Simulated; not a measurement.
## Li2CO3: muon and muonium states

Wanted: stable muon positions in Li2CO3, their energies and their couplings to electrons and nuclei. The muon is a hydrogen atom in the runs.

Method: DFT, PBE, plane-wave PAW, PAW set soft_2, spin-polarised where the cell is neutral, scalar-relativistic.

**1. The starting structure**

The cell holds 13 atoms: 6 O, 2 C, 4 Li and 1 H. Its edges and angles: a = 4.457 Å, b = 4.457 Å, c = 5.125 Å, α = 90.0°, β = 90.0°, γ = 120.0°. It derives from Li2CO3. Nearest the centre at fractional (0.007, 0.323, 0.063): H13 at 0.00 Å, Li10 at 1.53 Å, Li12 at 1.58 Å, O5 at 1.61 Å, O6 at 1.65 Å, O4 at 1.69 Å, C8 at 1.72 Å, O2 at 1.98 Å. The cell carries charge +1.

As a file:

```cif
data_structure
_symmetry_space_group_name_H-M 'P 1'
_symmetry_Int_Tables_number 1
_cell_length_a 4.4568
_cell_length_b 4.4568
_cell_length_c 5.1254
_cell_angle_alpha 90.000
_cell_angle_beta 90.000
_cell_angle_gamma 120.000
_cell_volume 88.17
loop_
_atom_site_label
_atom_site_type_symbol
_atom_site_fract_x
_atom_site_fract_y
_atom_site_fract_z
_atom_site_occupancy
O1 O 0.29110 0.00000 0.75000 1
O2 O 0.00000 0.70890 0.25000 1
O3 O 0.70890 0.70890 0.75000 1
O4 O 0.70890 0.00000 0.25000 1
O5 O 0.00000 0.29110 0.75000 1
O6 O 0.29110 0.29110 0.25000 1
C7 C 0.00000 0.00000 0.75000 1
C8 C 0.00000 0.00000 0.25000 1
Li9 Li 0.66667 0.33333 0.50000 1
Li10 Li 0.33333 0.66667 0.00000 1
Li11 Li 0.33333 0.66667 0.50000 1
Li12 Li 0.66667 0.33333 0.00000 1
H13 H 0.00733 0.32280 0.06277 1
```

**2. Start at (0.007, 0.323, 0.063), cell charge +1**

The muon is put 1.53 Å from its nearest atom, a rough guess at a bonding site. The cell has one electron fewer, as for a bare positive muon.

Contents of input.yaml:

```yaml
crystal:
  lattice:
    - [2.22839956, -3.85970126, 0.0]
    - [2.22839956, 3.85970126, 0.0]
    - [0.0, 0.0, 5.1254]
  atoms:
    - { symbol: O, position: [0.2911, 0.0, 0.75] }
    - { symbol: O, position: [0.0, 0.7089, 0.25] }
    - { symbol: O, position: [0.7089, 0.7089, 0.75] }
    - { symbol: O, position: [0.7089, 0.0, 0.25] }
    - { symbol: O, position: [0.0, 0.2911, 0.75] }
    - { symbol: O, position: [0.2911, 0.2911, 0.25] }
    - { symbol: C, position: [0.0, 0.0, 0.75] }
    - { symbol: C, position: [0.0, 0.0, 0.25] }
    - { symbol: Li, position: [0.666666667, 0.333333333, 0.5] }
    - { symbol: Li, position: [0.333333333, 0.666666667, 0.0] }
    - { symbol: Li, position: [0.333333333, 0.666666667, 0.5] }
    - { symbol: Li, position: [0.666666667, 0.333333333, 0.0] }
    - { symbol: H, position: [0.00733, 0.3228, 0.06277] }
total_charge: 1
kpoints:
  mp_grid: { grid: [3, 3, 2] }
scf:
  lower_state_search: "off"
  occupations: { method: fermi_dirac, width: 0.02 }
hamiltonian:
  xc: pbe
output:
  efg:
    contact_densities: true
    quadrupole_moments_barn: { O: -0.02558, Li: -0.0401 }
  forces: true
# [... lines on directions and stored grids left out ...]
relax:
  f_tol: 0.03
  max_steps: 35
```

The run is started by

```
$ dft run input.yaml --threads 2 --pin off --max-ram 5120MiB --backend cpu --events-out ev --progress --plain --runs-dir out
```

Numbers of over 12 decimals in the logs are rounded to 6 here.

What it wrote:

```text
Engine: dft, aarch64-unknown-linux-gnu
Pseudopotentials: kind: paw
Pseudopotential: O, paw, valence charge 6, recommended cutoff 420 eV (normal), O.paw
Pseudopotential: C, paw, valence charge 4, recommended cutoff 420 eV (normal), C.paw
Pseudopotential: Li, paw, valence charge 3, recommended cutoff 420 eV (normal), Li.paw
Pseudopotential: H, paw, valence charge 1, recommended cutoff 420 eV (normal), H.paw
Functional definition: PBE
  parameter kappa = 0.804
  parameter beta = 0.066725
  exchange = pbe_x(kappa = kappa, mu = beta*pi^2/3)
  correlation = pbe_c(beta = beta)
Crystal: 13 atoms, lattice volume = 88.167 Å³
Basis set: ecut = 420 eV, 1763 PW (Γ), exchange–correlation on 60×60×72 points (8 copies of the dense FFT grid, shifted against one another)
Bands: 41, of which v1, the nominal top of the filled ones, is band 28 counted from 1 (27 counted from 0)
Symmetry: 1 space group operations
Space group: P1 (ITA 1), of the structure as read, at distance tolerance 4.5e-5 Å
k-points: 10 of 18 (time reversal used)
Non-local potential: O, projectors of the file, l = 0: 2, l = 1: 2, l = 2: 1
Non-local potential: C, projectors of the file, l = 0: 2, l = 1: 2, l = 2: 1
Non-local potential: Li, projectors of the file, l = 0: 3, l = 1: 2, l = 2: 1
Non-local potential: H, projectors of the file, l = 0: 2, l = 1: 1
PAW form: soft (Blöchl's): semilocal exchange-correlation on the pseudo side does not see the compensation charge
PAW one-centre angular grid: O, 110 points (default); XC on 64 Gauss nodes
PAW one-centre angular grid: C, 110 points (default); XC on 64 Gauss nodes
PAW one-centre angular grid: Li, 110 points (default); XC on 64 Gauss nodes
PAW one-centre angular grid: H, 110 points (default); XC on 64 Gauss nodes
Initial density: superposition of atomic densities (neutral atoms scaled as one to the charged cell's electrons: chi_scale 0, normalization atom), corrected by the library's trained network
Initial wavefunctions: pseudopotential atomic-orbital guess
Functional: x = pbe(κ = 0.804, μ = 0.219515), c = pbe(β = 0.066725)
SCF iter   1: F=—  HF=-4752.126637 eV  |F-HF|=—  |Δ(HF+E_count)|=         —  Δρ=3.80e-2  dr2=1.04e0  ethr=1.77e-3  ⟨swp⟩=6.1  Hψ=1815  notcnv=0  defer=20
preconditioner: auto → Resta (q_TF=auto, 2.530 Å⁻¹)  ε∞=3.1  [insulator: Δε(μ)=3.112 eV  Ē_g=18.829 eV  σ=0.020 eV  W_gap=1.00  n_scr=22 (ndim 8)  ℏωp=27.4 eV  f_vac=0.000  D(μ)=0.00/eV (n_scr^D=0)  ε∞_Penn≈3.1]
SCF iter   2: F=—  HF=-4751.877677 eV  |F-HF|=—  |Δ(HF+E_count)|=   2.49e-1  Δρ=1.60e-2  dr2=2.19e-1  ethr=1.77e-3  ⟨swp⟩=2.0  Hψ=539  notcnv=0  defer=79
SCF iter   3: F=—  HF=-4751.822118 eV  |F-HF|=—  |Δ(HF+E_count)|=   5.56e-2  Δρ=3.43e-3  dr2=9.54e-3  ethr=3.91e-4  ⟨swp⟩=2.2  Hψ=527  notcnv=0  defer=81
[...]
relax step  17: F+E_penalty+E_count = -4754.47613964 eV  Δ(F+E_penalty+E_count) = -2.611e-7 eV  max|allowed force component| = 8.639e-3 eV/Å  Δτ_max = 0.0000 Å  (4 SCF iters, accepted)
NSCF: frozen V_eff on 10 k-points
[...]
SCF converged after 4 iterations
Free energy (F): -4754.476140 eV
Harris-Foulkes:  -4754.476140 eV  (|F-HF|=1.62e-9)
Internal energy: -4754.476140 eV  (E = F + TS)
E sigma→0 (E₀):  -4754.476140 eV
Fermi energy:    7.643864 eV
[...]
--- Forces (eV/Å), atoms counted from 1 ---
  atom   1  O     -0.00045046     0.00036884    -0.00002923
  atom   2  O      0.00348373     0.00072482     0.00064766
  atom   3  O     -0.00095121    -0.00864218     0.00038461
  atom   4  O     -0.00242945    -0.00295660    -0.00044378
  atom   5  O     -0.00018430    -0.00255055    -0.00045537
  atom   6  O     -0.00238089    -0.00149154     0.00040410
  atom   7  C      0.00102563     0.00368886    -0.00049985
  atom   8  C     -0.00105260     0.00388634    -0.00084614
  atom   9  Li     0.00143940     0.00286903     0.00170032
  atom  10  Li     0.00289980    -0.00055434     0.00256434
  atom  11  Li     0.00302871    -0.00055509    -0.00192477
  atom  12  Li     0.00069775     0.00281134    -0.00130856
  atom  13  H     -0.00509338     0.00235690    -0.00019222
  max |Σ_I F_I| component: 4.42e-5 eV/Å
--- PAW observables at the nuclei: V_zz in 10²¹ V/m², potentials from the cell's mean, atoms counted from 1 ---
[...]
atom  12  Li V_zz =    -0.104493   η = 0.8292   by run symmetry: allowed   C_q = +0.1013 MHz
            electrostatic potential = -170.122417 V   contact ρ = 94.511344 e/Å³
  atom  13  H  V_zz =    +3.118473   η = 0.0588   by run symmetry: allowed
            electrostatic potential = -37.107170 V   contact ρ = 2.902765 e/Å³
--- Band table (eV; the first three rows and the last of 10) ---
  k-point 0: bands = [... 24 lower, 4.3237, 4.3575, 4.7096, 4.7585, 9.4871, 12.2495, 12.4184, 15.1307, ... 9 higher]
  k-point 1: bands = [... 24 lower, 4.3232, 4.5574, 4.8304, 4.9065, 10.1785, 11.2707, 13.3727, 15.6721, ... 9 higher]
  k-point 2: bands = [... 24 lower, 4.1033, 4.2499, 4.4343, 5.3797, 9.9541, 12.1819, 13.2840, 15.0014, ... 9 higher]
  k-point 9: bands = [... 24 lower, 3.9330, 4.1201, 4.3672, 5.3737, 10.2801, 11.1553, 14.0368, 15.9691, ... 9 higher]
--- Relaxed structure (17 steps of the walk, 16 accepted, 0 SCFs on fresh bases) ---
  F+E_penalty+E_count = -4754.47613964 eV   max|allowed force component| = 8.639e-3 eV/Å
  atoms:
    - { symbol: O, position: [0.242419, -0.063530, 0.774029] }
    - { symbol: O, position: [-0.00949037, 0.728191, 0.274022] }
    - { symbol: O, position: [0.657268, 0.658402, 0.774047] }
    - { symbol: O, position: [0.707558, 0.022291, 0.274103] }
    - { symbol: O, position: [-0.033705, 0.236389, 0.774101] }
    - { symbol: O, position: [0.285073, 0.307828, 0.274039] }
    - { symbol: C, position: [-0.044612, -0.073542, 0.774061] }
    - { symbol: C, position: [-0.00464532, 0.019544, 0.274062] }
    - { symbol: Li, position: [0.656402, 0.338888, 0.504036] }
    - { symbol: Li, position: [0.338031, 0.703846, 0.063724] }
    - { symbol: Li, position: [0.337944, 0.703748, 0.484355] }
    - { symbol: Li, position: [0.656492, 0.338954, 0.044087] }
    - { symbol: H, position: [0.218596, 0.401791, -0.225898] }
```

The job ended after 36 s (2 threads of Arm Neoverse V2, shared host; peak memory 0.35 GiB; 69 s of CPU time).

Step by step:

```
step  energy less that of the first step (eV)  largest force component (eV/Å)
   1                                   0.0000                          3.0113
   2                                  -0.7970                          2.1302
   3                                  -1.6340                          1.4800
   4                                  -1.2168                          9.9564
   5                                  -1.9079                          1.1454
   6                                  -2.0589                          0.4947
   7                                  -2.1353                          0.1844
   8                                  -2.1924                          1.0036
   9                                  -2.2038                          1.3904
  10                                  -2.3183                          0.7132
  11                                  -2.4082                          0.6939
  12                                  -2.5165                          0.2861
  13                                  -2.5730                          1.3040
  14                                  -2.6538                          0.1371
  15                                  -2.6548                          0.1797
  16                                  -2.6557                          0.0087
  17                                  -2.6557                          0.0086
```

Relaxation step 4 was tried and not accepted.

The atoms that moved most (Å):

```
atom      dx      dy      dz  length
 H13   0.647  -0.511  -1.480   1.694
Li10   0.093   0.125   0.327   0.362
  C7  -0.263  -0.112   0.123   0.311
  O1  -0.250  -0.057   0.123   0.285
  O3  -0.228   0.004   0.123   0.259
  O5  -0.197  -0.081   0.124   0.246
Li12  -0.010   0.061   0.226   0.234
Li11   0.093   0.125  -0.080   0.175
```

Final coordinates:

```
O C Li H
1.0
     2.22840   -3.85970    0.00000
     2.22840    3.85970    0.00000
     0.00000    0.00000    5.12540
O C Li H
6 2 4 1
Direct
  0.24242 0.93647 0.77403
  0.99051 0.72819 0.27402
  0.65727 0.65840 0.77405
  0.70756 0.02229 0.27410
  0.96630 0.23639 0.77410
  0.28507 0.30783 0.27404
  0.95539 0.92646 0.77406
  0.99535 0.01954 0.27406
  0.65640 0.33889 0.50404
  0.33803 0.70385 0.06372
  0.33794 0.70375 0.48436
  0.65649 0.33895 0.04409
  0.21860 0.40179 0.77410
```

Nearest to the muon at the end: O 0.99 Å, O 1.70 Å, C 1.84 Å, Li 1.89 Å, Li 1.89 Å, O 2.13 Å. The second moment of the nuclear dipoles gives a zero-field width Δ of 0.352 μs⁻¹.

**3. Start at (0.007, 0.323, 0.063), neutral cell**

The muon is put 1.53 Å from its nearest atom, a rough guess at a bonding site. The cell keeps the electron, as for muonium.

input.yaml, as its differences from that of step 2:

```diff
@@ -18,4 +18,5 @@
     - { symbol: Li, position: [0.666666667, 0.333333333, 0.0] }
-    - { symbol: H, position: [0.00733, 0.3228, 0.06277] }
-total_charge: 1
+    - { symbol: H, position: [0.00733, 0.3228, 0.06277], spin: 0.8 }
+magnetization:
+  spin_polarized: true
 kpoints:
```

What it wrote:

```text
[...]
Crystal: 13 atoms, lattice volume = 88.167 Å³
Basis set: ecut = 420 eV, 1763 PW (Γ), exchange–correlation on 60×60×72 points (8 copies of the dense FFT grid, shifted against one another)
Bands: 42, of which v1, the nominal top of the filled ones, is band 29 counted from 1 (28 counted from 0)
Symmetry: 1 space group operations
[...]
k-points: 10 of 18 (time reversal used)
[...]
Starting moments: Σ|m| = 0.8 μB on 1 of 13 sites
[...]
SCF iter   1: F=—  HF=-4746.548662 eV  |F-HF|=—  |Δ(HF+E_count)|=         —  Δρ=6.30e-2 (↑6.30e-2 ↓5.64e-2)  dr2=1.29e1  dr2_m=8.36e-2  M=1.000 μB ∫|m|=1.003 μB  β_m=1.00  ethr=3.10e-3  ⟨swp⟩=6.2  Hψ=3611  notcnv=0  defer=27
[...]
spin=Collinear: Resta preconditioning applied to the charge; magnetization (m = ρ↑ − ρ↓) channel mixes plain (no charge-response kernel on spin).
[...]
--- Band table (eV; the first three rows and the last of 20) ---
[...]
--- Relaxed structure (26 steps of the walk, 24 accepted, 0 SCFs on fresh bases) ---
  F+E_penalty+E_count = -4745.24430953 eV   max|allowed force component| = 2.108e-2 eV/Å
  atoms:
    - { symbol: O, position: [0.302482, -0.0085493, 0.748175] }
    - { symbol: O, position: [0.017684, 0.727601, 0.256207] }
    - { symbol: O, position: [0.712120, 0.694584, 0.744730] }
    - { symbol: O, position: [0.732403, 0.028779, 0.241436] }
    - { symbol: O, position: [-0.000564347, 0.274695, 0.782441] }
    - { symbol: O, position: [0.311217, 0.316442, 0.276991] }
    - { symbol: C, position: [0.00793855, -0.024261, 0.700731] }
    - { symbol: C, position: [0.020047, 0.018551, 0.305750] }
    - { symbol: Li, position: [0.677465, 0.339693, 0.504869] }
    - { symbol: Li, position: [0.344330, 0.700183, 0.014539] }
    - { symbol: Li, position: [0.357426, 0.687613, 0.498019] }
    - { symbol: Li, position: [0.635447, 0.382730, 0.025467] }
    - { symbol: H, position: [-0.110666, 0.184738, -0.036584] }
[key lines of the parts left out:]
SCF converged after 4 iterations
Magnetization: 0.0000 μB (28.5000 up, 28.5000 down)
Free energy (F): -4745.244310 eV
Fermi energy:    7.675354 eV
```

It took 2 min on 2 threads; peak memory 0.38 GiB.

Step by step (22 of 26):

```
step  energy less that of the first step (eV)  largest force component (eV/Å)
   1                                   0.0000                          1.6833
   2                                  -0.3635                          1.0556
   3                                  -0.5484                          0.7414
   5                                  -0.7805                          0.3719
   6                                  -0.8109                          0.2146
   7                                  -0.9080                          0.9106
   8                                  -1.2010                          2.2869
   9                                  -1.1474                          6.9655
  11                                  -1.8457                          1.3151
  12                                  -1.9729                          0.4984
  13                                  -2.0437                          0.8698
  14                                  -2.0329                          0.5393
  15                                  -2.0675                          0.1010
  16                                  -2.0679                          0.1852
  18                                  -2.0700                          0.0218
  19                                  -2.0707                          0.0420
  20                                  -2.0722                          0.1623
  21                                  -2.0816                          0.2182
  22                                  -2.1197                          0.1493
  24                                  -2.1327                          0.1213
  25                                  -2.1339                          0.0211
  26                                  -2.1339                          0.0211
```

Relaxation steps 9, 14 were tried and not accepted.

The atoms that moved most (Å):

```
atom      dx      dy      dz  length
 H13  -0.571  -0.077  -0.509   0.769
Li12   0.041   0.311   0.131   0.340
  C8   0.086  -0.006   0.286   0.298
  C7  -0.036  -0.124  -0.253   0.284
  O5  -0.038  -0.061   0.166   0.181
  O6   0.101   0.020   0.138   0.173
Li10   0.099   0.087   0.075   0.151
  O4   0.117   0.020  -0.044   0.126
```

Nearest to the muon at the end: O 1.03 Å, O 1.59 Å, Li 1.78 Å, C 1.86 Å, C 2.10 Å, Li 2.19 Å. The cell's moment is 0.00 μB: the start moment was lost and the run ended unpolarised, so it gives no muonium coupling; whether a polarised solution lies lower at this site wasn't tested.

(Part 1 of 2 ends here.)

[Logs are printed without paths, hosts, clocks, repeated set-up lines and the standing remarks that a program may print on its own settings, such as how far it seeks lower states.]

[Hosts, paths, dates, database ids (printed as entryN), source tags and the programs' standing remarks are cut or masked in the printed files.]
